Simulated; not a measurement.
# Tuning the hybrid under G0W0: Cs2AgBiF6 (Fm-3m), part 2 of 2

Wanted: the sensitivity of G0W0 for Cs2AgBiF6 (Fm-3m) to the exact-exchange fraction.

G0W0 on a series of starts, plane waves, PAW. Known limits of the many-body steps: not at the basis limit; d shell near the gap, gap tends to lie low; no spin-orbit coupling; coarse k mesh.

So far. Step 5 (Start PBE with 30 % screened exact exchange): Against the run with 2×2×2 mesh, 851 empty bands, screening to 150 eV, PAW set soft_1 files on PBE with 15 % screened exact exchange, the gap moves by +0.47 eV, while the start moved by +0.99 eV.

In doubt: one-shot GW on d or f shells is unsure, so the values of those runs are not to be relied on.

## Step 6: Start PBE with 60 % screened exact exchange

This step: G0W0 on PBE with a share 0.6 of screened exact exchange (omega 0.2078 1/A), plane waves, PAW; PAW set soft_1.

File input.yaml:

```yaml
crystal:
  lattice:
    - [0.0, 4.6740694725, 4.6740694725]
    - [4.6740694725, 0.0, 4.6740694725]
    - [4.6740694725, 4.6740694725, 0.0]
  atoms:
    - { symbol: Cs, position: [0.75, 0.75, 0.75] }
    - { symbol: Cs, position: [0.25, 0.25, 0.25] }
    - { symbol: Ag, position: [0.5, 0.5, 0.5] }
    - { symbol: Bi, position: [0.0, 0.0, 0.0] }
    - { symbol: F, position: [0.75872864, 0.24127136, 0.24127136] }
    - { symbol: F, position: [0.24127136, 0.24127136, 0.75872864] }
    - { symbol: F, position: [0.24127136, 0.75872864, 0.75872864] }
    - { symbol: F, position: [0.24127136, 0.75872864, 0.24127136] }
    - { symbol: F, position: [0.75872864, 0.24127136, 0.75872864] }
    - { symbol: F, position: [0.75872864, 0.75872864, 0.24127136] }
kpoints:
  mp_grid: { grid: [2, 2, 2] }
hamiltonian:
  xc:
    exchange: pbe
    correlation: pbe
    exx: { coeff: 0.6, omega: 0.2078 }
  pseudopotentials: { kind: paw, paw: { folder: soft_1 } }
scf:
  occupations: { method: fixed }
gw:
  n_empty_bands: 851
  ecut_chi: 150.0
  qp_bands: [v3, c3]
  qp_kpoints: band_edges
  screening: { model: contour_deformation }
```

On the command line:

```bash
dft run input.yaml --threads 2 --pin off --max-ram 92160MiB --backend cuda --events-out ev --progress --plain --runs-dir out --devices 1 --max-vram 13GiB
```

Numbers of over 12 decimals in the logs are rounded to 6 here.

Log:

```text
GPUs: using 1 of 1 available (devices: 1).
[...]
GPU FFT provider: cuFFT
GPU libraries: cuBLAS 13.8.2, cuFFT 12.4.0, cuSOLVER 12.3.4
Crystal: 10 atoms, lattice volume = 204.228 Å³
Basis set: ecut = 420 eV, 4015 PW (Γ)
Bands: 57, of which v1, the nominal top of the filled ones, is band 47 counted from 1 (46 counted from 0)
Symmetry: 48 space group operations
[...]
k-points: 3 of 8
[...]
1    45      1.8075   -35.9553     3.5456   -33.1857  0.8494     2.5796     2.5834  root
     1    46      1.8075   -35.9553     3.5456   -33.1857  0.8494     2.5796     2.5834  root
[...]
2    47      3.3266   -32.5883     2.8032   -30.3633  0.8563     3.9032     3.9047  root
     2    48     10.8454    -9.1598    -2.7244   -12.6354  0.8911    11.5988    11.5966  root
     2    49     11.4215   -10.3741    -2.8623   -14.0471  0.8857    12.2350    12.2322  root
     2    50     11.4215   -10.3741    -2.8623   -14.0471  0.8857    12.2350    12.2322  root
[key lines of the parts left out:]
Free energy (F): -36225.917717 eV
Fermi energy:    3.326553 eV
```

It took 68 s on 1 × NVIDIA H100 80GB HBM3 (shared by 6 runs) with 2 threads of AMD EPYC 7R13 (Zen 3), shared host; peak memory 1.9 GiB.

Numbers from this step:

| Quantity | Value |
| --- | --- |
| bands summed | 898 |
| RPA ε∞ on this mesh (eigenvalues) | 2.013, 2.013, 2.013 |
| plane waves in the screening matrix | 869 |
| G0W0 gap on the mesh | 6.644 eV |
| k of the valence top | 0, -0.5, -0.5 |
| k of the conduction bottom | 0, 0, -0.5 |
| starting gap on the mesh | 6.679 eV |
| least direct G0W0 gap on the computed points | 7.692 eV |

Against the run with 2×2×2 mesh, 851 empty bands, screening to 150 eV, PAW set soft_1 files on PBE with 30 % screened exact exchange, the gap moves by +0.81 eV, while the start moved by +2.03 eV.

## Step 7: Start PBE with 90 % screened exact exchange

This step: G0W0 on PBE with a share 0.9 of screened exact exchange (omega 0.2078 1/A), plane waves, PAW; PAW set soft_1.

input.yaml, as its differences from that of step 6:

```diff
@@ -22,3 +22,3 @@
     correlation: pbe
-    exx: { coeff: 0.6, omega: 0.2078 }
+    exx: { coeff: 0.9, omega: 0.2078 }
   pseudopotentials: { kind: paw, paw: { folder: soft_1 } }
```

Log:

```text
exact exchange: scf.exx.singularity resolves to wigner_seitz, which cuts the screened interaction at the faces of the exchange supercell's Wigner-Seitz cell, so that each pair interacts once, at the shortest of its separations (the periodic images that this leaves out come, for a point-like exchange hole, to about 0.001 eV on a filled level). The cut falls within the interaction's reach, and what an exchange supercel [...]
GPUs: using 1 of 1 available (devices: 1).
[...]
1    45     -0.0243   -36.2346     3.0688   -35.5793  0.8771     2.3669     2.3892  root
     1    46     -0.0243   -36.2346     3.0688   -35.5793  0.8771     2.3669     2.3892  root
[...]
2    47      1.9147   -31.4693     2.2046   -30.8694  0.8827     3.5121     3.5195  root
     2    48     11.3502    -8.4581    -2.5487   -11.4907  0.9109    11.8347    11.8341  root
     2    49     11.9975    -9.7928    -2.6589   -12.9506  0.9062    12.4971    12.4963  root
     2    50     11.9975    -9.7928    -2.6589   -12.9506  0.9062    12.4971    12.4963  root
[key lines of the parts left out:]
Free energy (F): -36246.046179 eV
Fermi energy:    1.914690 eV
```

Elapsed: 70 s, on 1 × NVIDIA H100 80GB HBM3 (shared by 6 runs) with 2 threads; peak memory 1.9 GiB; 81 s of CPU time.

This step gave:

| Property | Result |
| --- | --- |
| bands summed | 898 |
| RPA ε∞ on this mesh (eigenvalues) | 1.831, 1.831, 1.831 |
| plane waves in the screening matrix | 869 |
| G0W0 gap on the mesh | 7.388 eV |
| k of the valence top | 0, -0.5, -0.5 |
| k of the conduction bottom | 0, 0, -0.5 |
| starting gap on the mesh | 8.734 eV |
| least direct G0W0 gap on the computed points | 8.315 eV |

Against the run with 2×2×2 mesh, 851 empty bands, screening to 150 eV, PAW set soft_1 files on PBE with 60 % screened exact exchange, the gap moves by +0.74 eV, while the start moved by +2.06 eV.

## Step 8: The series

All with 2×2×2 mesh, 851 empty bands, screening to 150 eV, PAW set soft_1 files. The hybrids mix exact exchange into PBE, at short range alone; the row at zero is PBE. Times are wall times on 1 × NVIDIA H100 80GB HBM3 (shared by 6 runs) with 2 threads of AMD EPYC 7R13 (Zen 3), shared host, good to a factor of about two.

| exact-exchange fraction | starting gap (eV) | G0W0 gap (eV) | shift (eV) | mean RPA ε∞ | time |
| --- | --- | --- | --- | --- | --- |
| 0 | 2.69 | 4.82 | +2.13 | 2.89 | 18 s |
| 0.1 | 3.33 | 5.19 | +1.86 | 2.64 | 50 s |
| 0.15 | 3.65 | 5.36 | +1.71 | 2.54 | 58 s |
| 0.3 | 4.64 | 5.83 | +1.19 | 2.31 | 64 s |
| 0.6 | 6.68 | 6.64 | −0.04 | 2.01 | 68 s |
| 0.9 | 8.73 | 7.39 | −1.35 | 1.83 | 70 s |

How the two edges are built up, in eV (the quasiparticle level is the starting level plus Σx plus Σc less Vxc):

```csv
run,edge,start,Σx,Σc,Vxc,Z,QP
PBE,valence top,6.05,-34.22,4.46,-28.50,0.76,4.78
PBE,conduction bottom,8.74,-9.01,-3.69,-13.55,0.83,9.60
PBE with 90 % screened exact exchange,valence top,1.91,-31.47,2.20,-30.87,0.88,3.52
PBE with 90 % screened exact exchange,conduction bottom,10.65,-7.66,-2.81,-10.73,0.91,10.91
```

For a hybrid start, Vxc holds its share of exact exchange.

## Step 9: Results

| Item | Value |
| --- | --- |
| PBE | start 2.69 eV, G0W0 4.82 eV |
| PBE with 10 % screened exact exchange | start 3.33 eV, G0W0 5.19 eV |
| PBE with 15 % screened exact exchange | start 3.65 eV, G0W0 5.36 eV |
| PBE with 30 % screened exact exchange | start 4.64 eV, G0W0 5.83 eV |
| PBE with 60 % screened exact exchange | start 6.68 eV, G0W0 6.64 eV |
| PBE with 90 % screened exact exchange | start 8.73 eV, G0W0 7.39 eV |
| known limits | not at the basis limit; d shell near the gap, gap tends to lie low; no spin-orbit coupling; coarse k mesh |

**Reading.** From 0 to 0.9 the starting gap changes by +6.04 eV and the G0W0 gap by +2.57 eV, while the mean ε∞ goes from 2.89 to 1.83. The correction changes sign near 0.59, where start and G0W0 agree at about 6.62 eV. Bands and cutoff are finite, so the gap is not at the basis limit. The miss can reach some tenths of an eV and take either sign; the mesh is an error of its own. The 2×2×2 mesh is coarse for this cell (its supercell is 13 Å along the shortest edge). The RPA ε∞ on it, from the PBE start, is 2.89; such meshes misread the long-range screening, most where the gap is narrow. Where an edge is built on 6p states of lead, bismuth or thallium, scalar-relativistic gaps usually stand too wide, by a few tenths to over one eV. A d shell, filled or nearly so, lies near the gap. One-shot GW converges very slowly in bands there, not always from below, and on a semilocal start the gap tends to come out low; starts rich in exact exchange can overshoot instead. The many-body steps are scalar-relativistic: spin-orbit coupling is not in them.

[Paths, hosts, dates, memory and timing lines, banners, echoed tables and standing remarks are left out of the program output.]

[Logs are printed without paths, hosts, clocks, repeated set-up lines and the standing remarks that a program may print on its own settings, such as how far it seeks lower states.]

[Runs of the session that timed out or met a known fault of the program may be left out.]

[Cells called generated may have been cut or substituted from an entry of the Crystallography Open Database or the Materials Project.]

[Hosts, paths, dates, database ids (printed as entryN), source tags and the programs' standing remarks are cut or masked in the printed files.]
